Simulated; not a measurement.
# SiC (P6_3mc): Sb_Si, q = −1, part 2 of 2

How does the lattice of SiC (P6_3mc) respond to Sb_Si at charge −1, and which states lie at the filling edge? The model is a cell of 108 host atoms with 1 Si taken out and 1 Sb put in.

Plane-wave PAW DFT, r2SCAN; relaxation and single points of a defect supercell at fixed charge in a uniform background.

So far: Starting point; Relaxation, r2SCAN.

## 3. Single point

Level of this step: plane-wave PAW DFT, r2SCAN; single point of a charged defect supercell on the structure relaxed with r2SCAN; PAW set soft_1.

The relaxed structure is kept and the sampling changed to a 2×2×2 shifted mesh. This run also reports how far each state near the gap is spread.

The sampling is now a 2×2×2 shifted mesh.

Contents of qm1.point/input.yaml:

```yaml
crystal:
  checkpoint: "../qm1.relax.run"
  host: checkpoint
total_charge: -1
basis:
  ecutwfc: 500
  xc_grid: 2
hamiltonian:
  xc: r2scan
  pseudopotentials: { kind: paw, paw: { folder: soft_1 } }
kpoints:
  mp_grid: { grid: [2, 2, 2], shift: [0.5, 0.5, 0.5] }
scf:
  occupations: { method: fermi_dirac, width: 0.01 }
  max_iter: 60
output:
  forces: true
  eigenvalues: true
  charged_corrections:
    epsilon: [7.09, 7.09, 7.35]
    static_epsilon: [10.43, 10.43, 10.95]
    defect_position: [0.666667, 0.666667, 0.499722]
  eigenstates: { localisation: true }
  populations: true
  band_densities: [{ bands: [v1, v1] }, { bands: [c1, c1] }]
  write_density: true
  write_potential: true
  volumetric_format: npy
checkpoint:
  read: "../qm1.relax.run"
  write: "../qm1.point.run"
  compress: false
  write_wavefunctions: false
  write_every: 100000
```

Started as:

```
> dft run input.yaml --threads 4 --pin off --max-ram 15073MiB --backend cpu --events-out ev --progress --plain --runs-dir out
```

Numbers of over 12 decimals in the logs are rounded to 6 here.

Output:

```text
[...]
crystal.checkpoint: the structure is that of <dir>, a `relax` run, at its step 6: its result, under r2scan at a charge of -1 e; 108 atoms read, 0 with a starting moment; crystal.structure_sha256 for this input is
[...]
Crystal: 108 atoms, lattice volume = 1116.095 Å³
Basis set: ecut = 500 eV, 28399 PW (Γ), exchange–correlation on 144×144×240 points (8 copies of the dense FFT grid, shifted against one another)
Bands: 330, of which v1, the nominal top of the filled ones, is band 222 counted from 1 (221 counted from 0)
Symmetry: 1 space group operations
[...]
k-points: 4 of 8 (time reversal used)
[...]
Stability of the state it starts from, as read at its close in the unpolarized treatment: not read negative (Ritz values of 1 − χ₀K, real part plus size of imaginary part, from 1.0 to 1.4, by its mixing steps under no symmetry)
[...]
SCF iter   8: F=-53974.652389 eV  HF=-53974.652389 eV  |F-HF|=3.32e-9  |Δ(HF+E_count)|=   4.18e-8  Δρ=9.89e-7  dr2=1.26e-8  dr2_τ=7.59e-10  ethr=2.25e-11  ⟨swp⟩=15.5  Hψ=9822  notcnv=0
SCF 1 converged in 8 iterations: F = -53974.652389 eV  dr2 = 1.26e-8
[...]
SCF converged after 8 iterations
Free energy (F): -53974.652389 eV
[...]
Internal energy: -53974.642285 eV  (E = F + TS)
E sigma→0 (E₀):  -53974.647337 eV
Entropy (-TS):   -0.010104 eV (-0.094 meV/atom)
Fermi energy:    12.300167 eV
[...]
--- Forces (eV/Å), atoms counted from 1 ---
  atom   1  Si     0.00689699    -0.00829744     0.02120045
  atom   2  Si     0.03387450     0.00663910     0.00549587
  [... 2 atoms left out ...]
  atom   5  Si     0.15169881    -0.07735558     0.20763625
  [... 23 atoms left out ...]
  atom  29  Si     0.00156041    -0.05570916     0.00847483
  [... 23 atoms left out ...]
  atom  53  Si     0.13474093    -0.13822742     0.17902413
  [... 5 atoms left out ...]
  atom  59  C     -0.01246429     0.11552693    -0.13764629
  [... 5 atoms left out ...]
  atom  65  Si     0.01664978    -0.06182152     0.10298486
  [... 5 atoms left out ...]
  atom  71  C     -0.06329870     0.11573770    -0.06438492
  [... 17 atoms left out ...]
  atom  89  Si     0.00533463    -0.01087756     0.01894098
  [... 11 atoms left out ...]
  atom 101  Sb     0.16536528    -0.10559311     0.20389688
  [... 2 atoms left out ...]
  atom 104  C      0.08403016    -0.24592481    -0.04318656
  [... 2 atoms left out ...]
  atom 107  C     -0.09839945     0.04479254    -0.05726563
  [... 1 atom left out ...]
  max |Σ_I F_I| component: 6.35e-2 eV/Å
[...]
F Makov-Payne    = n/a  (the rows are of the electrons' constant alone; dft place-levels tells what screens the charge)
[...]
--- Band table (eV) ---
[...]
[... further k-points left out ...]
--- Löwdin populations: 108 sites ---
  site symbol       q [e]
     0     Si      2.9419
     1     Si      2.9458
  [... 2 atoms left out ...]
     4     Si      2.9670
  [... 23 atoms left out ...]
    28     Si      2.9678
  [... 23 atoms left out ...]
    52     Si      2.9675
  [... 5 atoms left out ...]
    58      C      4.9962
  [... 5 atoms left out ...]
    64     Si      2.9663
  [... 5 atoms left out ...]
    70      C      4.9958
  [... 17 atoms left out ...]
    88     Si      2.9699
  [... 11 atoms left out ...]
   100     Sb     13.4784
  [... 2 atoms left out ...]
   103      C      4.9909
  [... 2 atoms left out ...]
   106      C      4.9973
  [... 1 atom left out ...]
  spilling = 0.010512 (of n_electrons = 444.000000)
--- Band densities, each state counted as filled ---
  window                                       electrons  max residual (eV)  cut levels
  bands: [v1, v1]                               2.000000             3.0e-9           0
  bands: [c1, c1]                               2.000000             2.1e-4           0
```

Elapsed: 4.5 min, on 4 threads of Arm Neoverse V1, shared host; peak memory 8 GiB.

In the SCF lines HF is the Harris–Foulkes energy and dr2 the Hartree energy of the density residual, in eV; the loop may stop once dr2 is under the threshold and the program's other checks hold. Hψ counts applications of the Hamiltonian.

Under r2SCAN at a 2×2×2 shifted mesh the largest force component on this structure is 0.25 eV/Å, so it isn't at rest in these settings.

From eigenstates.tsv, first k-point; energies on the run's zero. The participation number counts the atoms that a state is spread over, of 108; bands count from 0.

```csv
spin,band,energy (eV),occupation,participation,largest share on,share
both,216,8.934,2.00,72.6,C44,0.03
both,217,9.056,2.00,80.4,C9,0.02
both,218,9.104,2.00,78.9,C94,0.02
both,219,9.188,2.00,73.2,C19,0.02
both,220,9.317,2.00,81.0,C43,0.02
both,221,12.289,1.51,94.3,Sb101,0.02
both,222,12.417,0.00,100.7,Sb101,0.02
both,223,12.647,0.00,94.6,Si64,0.02
both,224,12.677,0.00,95.9,Sb101,0.02
both,225,12.966,0.00,102.2,Sb101,0.02
both,226,13.430,0.00,92.4,Sb101,0.03
```

Valence electrons by atom (Löwdin), nearest atoms first, with the excess over far atoms of the same element, which can also hold differences between inequivalent host sites (the log counts sites from 0):

```csv
atom,distance from the centre (Å),electrons,excess
Sb101,0.01,13.478,-
C71,2.05,4.996,0.011
C107,2.06,4.997,0.013
C59,2.06,4.996,0.012
C104,2.07,4.991,0.006
Si89,3.11,2.970,0.017
Si29,3.12,2.968,0.015
Si53,3.12,2.968,0.015
```

Valence density in the ac plane at fractional y = 0.667, through the centre, with atoms of Si and C and Sb within 0.45 Å of it. It is the smooth field of the valence electrons, not physical close to the nuclei.

Ten steps, logarithmic in the rise over the least value, from '0' (0 e/Å³) to '9' (11 e/Å³), each cell a mean:
```
22211122222211122222211222
44210123443200124443100134
55421235555321245554311345
55432235554322345554322345
22221122222211222222211222
00112210000122100000122100
00233321001233310001333210
01234321001344321002344320
00122210000122210001222210
00112210001111111111111110
12233322222222234543222222
12333332112333358996322332
22221122222211258985211222
44210123443200124443100134
55421235555321235554211345
55432235554322345554322345
22221122222211223332211222
00112210000122110000122100
00233321001233310001233210
01234321001344321002344320
00122210000122210001222210
00112110000122110001122110
12233322222233222122233222
12333332112333332123333331
```
Columns run along a (9.2 Å), rows up along c (15.1 Å). Atoms in or near the plane, at fractional coordinates: Si at (0.00, 0.50), Si at (0.00, 0.00), C at (0.00, 0.87), C at (0.00, 0.37), Si at (0.33, 0.50), Si at (0.33, 0.00), C at (0.33, 0.87), C at (0.34, 0.37), Sb at (0.67, 0.50), Si at (0.67, 0.00), C at (0.67, 0.87), C at (0.67, 0.36).

Electrostatic potential energy in the ac plane at fractional y = 0.667, through the centre, with atoms of Si and C and Sb within 0.45 Å of it. With pseudopotentials it is smooth inside the atoms' cores, unlike the true potential.

Ten even steps from '_' (-31 eV) to '@' (13 eV), each cell a mean:
```
--::**%%@@@@**::::::--##@@@@%%++::--::==%%@@@@%%==::
++##%%@@@@@@@@##****%%@@@@@@@@%%##++**%%@@@@@@@@%%**
__::##@@@@@@%%==____==%%@@@@@@##::__..**@@@@@@@@**..
..==##%%####%%++::::++%%####%%%%==::--##%%####%%##--
@@@@@@%%##%%@@@@@@@@@@%%%%##%%@@@@@@@@@@%%####%%@@@@
@@@@@@@@@@@@@@@@@@@@@@@@@@@@@@@@@@@@@@@@@@@@@@@@@@@@
@@@@@@%%%%%%@@@@@@@@@@@@%%%%%%@@@@@@@@@@@@%%%%@@@@@@
@@@@%%##**##%%@@@@@@@@%%##**##%%@@@@@@@@%%****##@@@@
@@@@%%%%####%%@@@@@@@@%%%%##%%@@@@@@@@@@%%####%%@@@@
@@@@@@@@@@@@@@@@@@@@@@@@@@@@@@@@%%%%%%@@@@@@@@@@@@@@
++**%%@@@@@@%%**++++##%%@@@@%%**==----**%%@@@@@@##++
++::==%%@@%%++::==--::##%%%%##::______..**%%%%##--::
--::++%%@@%%**::::::--##@@@@##--______::**%%@@%%==::
++##%%@@@@@@@@##****%%@@@@@@@@%%**++++##%%@@@@@@%%**
__::%%@@@@@@%%--____==%%@@@@@@%%--..::##@@@@@@@@++__
..==%%%%####%%++::::**%%####%%##..__..**%%####%%**::
@@@@@@%%##%%%%@@@@@@@@%%####%%@@%%##%%@@%%####%%@@@@
@@@@@@@@@@@@@@@@@@@@@@@@@@@@@@@@@@@@@@@@@@@@@@@@@@@@
@@@@@@%%%%%%@@@@@@@@@@@@%%%%@@@@@@@@@@@@@@%%%%@@@@@@
@@@@%%##**##%%@@@@@@@@%%##**##%%@@@@@@@@%%**##%%@@@@
@@@@%%%%####%%@@@@@@@@%%####%%@@@@@@@@@@%%####%%@@@@
@@@@@@@@@@@@@@@@@@@@@@@@@@@@@@@@@@@@@@@@@@@@@@@@@@@@
++**%%@@@@@@%%##++++##%%@@@@@@%%**++++%%@@@@@@@@##++
==..++%%@@%%**::==--::**%%@@%%==::==::--##@@@@##--::
```
Columns run along a (9.2 Å; values clipped at the 3rd and 97th percentile), rows up along c (15.1 Å). Atoms in or near the plane, at fractional coordinates: Si at (0.00, 0.50), Si at (0.00, 0.00), C at (0.00, 0.87), C at (0.00, 0.37), Si at (0.33, 0.50), Si at (0.33, 0.00), C at (0.33, 0.87), C at (0.34, 0.37), Sb at (0.67, 0.50), Si at (0.67, 0.00), C at (0.67, 0.87), C at (0.67, 0.36).

From the caveats of place-levels on the r2SCAN run of this state at a 2×2×2 shifted mesh, each cut to its opening words:

- charge −1: it parts from the run at its places by a charge that spreads by about 3.6 Å along one vector (1.4 Å or more is wide), by its potential at epsilon [7.09, 7.09, [...]
- charge −1: a band-filling correction moves a carrier to the host's band edge, which changes its energy by -0.367 eV
- charge −1: its alignment with the host at atomic sites is doubtful: the mean over the far sites moves by -0.1299 eV from their farther parts to their nearer, more than [...]
- charge −1: the host's ions (past the first shell or, of a walk that freed a part, those that it held) aren't shown at rest: they stand up to 0.090 Å off their sites, 2.40 [...]
- charge −1: its sublattices stand up to 0.0422 Å off the host's, which by the two runs' forces adds about +0.07 eV to its energy against the host's, and moves the band [...]

## 4. Summary of results

```yaml
charge: −1
total_moment: none, the run has no spin polarisation
energy_gained_in_the_first_finished_relaxation_of_this_state_as_set_up: 5.36 eV, from the randomly displaced start
largest_displacement_from_the_ideal_sites: 0.18 Å
neighbours_of_sb101: C 2.05, C 2.06, C 2.06, C 2.07, Si 3.12, Si 3.12, Si 3.12, Si 3.12, Si 3.12, Si 3.12, Si 3.13, Si 3.14, Si 3.15, Si 3.16 Å
move_of_sb101_off_its_site: 0.01 Å
states_at_the_filling_edge: filled in part
```

In words: At charge −1 the cell relaxes by 5.36 eV from its start (a figure that depends in part on that start) in its first finished relaxation; after the last one (r2SCAN) atoms stand up to 0.18 Å from the ideal sites. place-levels (r2SCAN) holds charge −1 at 0 μB (lowest) and 2 μB (0.02 eV over the lowest), and puts (0/−1) at 2.44 eV (with band filling) above the valence top, with a gap of 2.37 eV. The energy fell by 5.360 eV from the randomly displaced start; against the sites as typed, C104 ends farthest off, by 0.18 Å, once the mean shift is taken out. Against a neutral run at the same places, place-levels reads the difference in charge as wide (3.56 Å where it is widest against the cell, wide from 1.39 Å); the carrier so read can be that of either run. Under r2SCAN at a 2×2×2 shifted mesh, some levels at the filling edge are filled in part, under a smearing of 0.01 eV. Under r2SCAN at a 2×2×2 shifted mesh, the place-levels run that reads this state adds a band-filling term of -0.37 eV, which it does where it finds carriers beyond a band edge of the host. Keep in mind: r2SCAN makes the gap too small and tends to spread out bound carriers; spin–orbit coupling, which can matter with heavy atoms, is left out; force components of up to 0.25 eV/Å remain in a run at the final settings.

[Logs are printed without paths, hosts, clocks, repeated set-up lines and the standing remarks that a program may print on its own settings, such as how far it seeks lower states.]

[Hosts, paths, dates, database ids (printed as entryN), source tags and the programs' standing remarks are cut or masked in the printed files.]

[A defect's name tells the site on which it was built; relaxed atoms can leave that site.]

[For some hosts the program warned that the k-mesh of the response run may be too coarse for force constants and the static dielectric constant; such warnings are not shown here.]
